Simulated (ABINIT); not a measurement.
Two runs on SnS (Pnma).

```cif
data_structure
_symmetry_space_group_name_H-M 'P 1'
_symmetry_Int_Tables_number 1
_cell_length_a 11.2000
_cell_length_b 3.9870
_cell_length_c 4.3340
_cell_angle_alpha 90.000
_cell_angle_beta 90.000
_cell_angle_gamma 90.000
_cell_volume 193.53
loop_
_atom_site_label
_atom_site_type_symbol
_atom_site_fract_x
_atom_site_fract_y
_atom_site_fract_z
_atom_site_occupancy
Sn1 Sn 0.11940 0.25000 0.11980 1
Sn2 Sn 0.38060 0.75000 0.61980 1
Sn3 Sn 0.61940 0.25000 0.38020 1
Sn4 Sn 0.88060 0.75000 0.88020 1
S5 S 0.85080 0.25000 0.47930 1
S6 S 0.64920 0.75000 0.97930 1
S7 S 0.35080 0.25000 0.02070 1
S8 S 0.14920 0.75000 0.52070 1
```

The cell and positions come from the Crystallography Open Database and are kept as given unless a step says otherwise.

The first (ABINIT, G0W0 on PBE, norm-conserving files, 1×2×2 mesh, 108 bands, screening to 50.3 eV, Godby-Needs plasmon pole) moved the gap on the mesh from 1.03 eV to 1.23 eV.

What gap does the second give (ABINIT, G0W0 on PBE, norm-conserving files, 1×2×2 mesh, 182 bands, screening to 90.6 eV, Godby-Needs plasmon pole)?

1.22 eV, that is −0.01 eV from the first. More bands and a higher cutoff deepen the correlation part, unequally for the two edges.

A denser mesh or path gives a starting gap of 0.84 eV: the GW mesh misses a band edge, so its gaps are not the fundamental one.

The 1×2×2 mesh is coarse for this cell, which bears on the long-range parts of exchange and screening.

Measured cost of this study's runs, whether or not they are used above (ABINIT, PBE, SnS, 8 atoms, cutoff 38 Ha), all on 4 MPI ranks of Arm Neoverse V2, shared host:

| run | k-mesh | bands | screening cutoff | frequencies | wall time |
| --- | --- | --- | --- | --- | --- |
| SCF | 2×4×4 | – | – | – | 3.5 min |
| states at fixed density | 1×2×2 | 521 | – | – | 9.4 min |
| screening | 1×2×2 | 108 | 1.9 Ha | plasmon pole | 53 s |
| G0W0 self-energy | 1×2×2 | 108 | 1.9 Ha | plasmon pole | 11 s |
| screening | 1×2×2 | 182 | 3.3 Ha | plasmon pole | 2.4 min |
| G0W0 self-energy | 1×2×2 | 182 | 3.3 Ha | plasmon pole | 26 s |

Each time is that of one step. Some steps read the files of earlier runs, which need not all be listed here.

[Paths, hosts, dates, memory and timing lines, banners, echoed tables and standing remarks are left out of the program output.]

[Logs are printed without paths, hosts, clocks, repeated set-up lines and the standing remarks that a program may print on its own settings, such as how far it seeks lower states.]

[Runs of the session that timed out or met a known fault of the program may be left out.]

[Hosts, paths, dates, database ids (printed as entryN), source tags and the programs' standing remarks are cut or masked in the printed files.]

[G0W0 gaps are taken among the corrected bands and points alone; a level outside them can change the order at an edge.]

[Where the unnamed code stands beside ABINIT at settings called matched, ABINIT's density can come from a denser mesh and the files from another edition; pairs whose starting gaps differed by over 0.03 eV were left out, so agreement reads better than it is.]
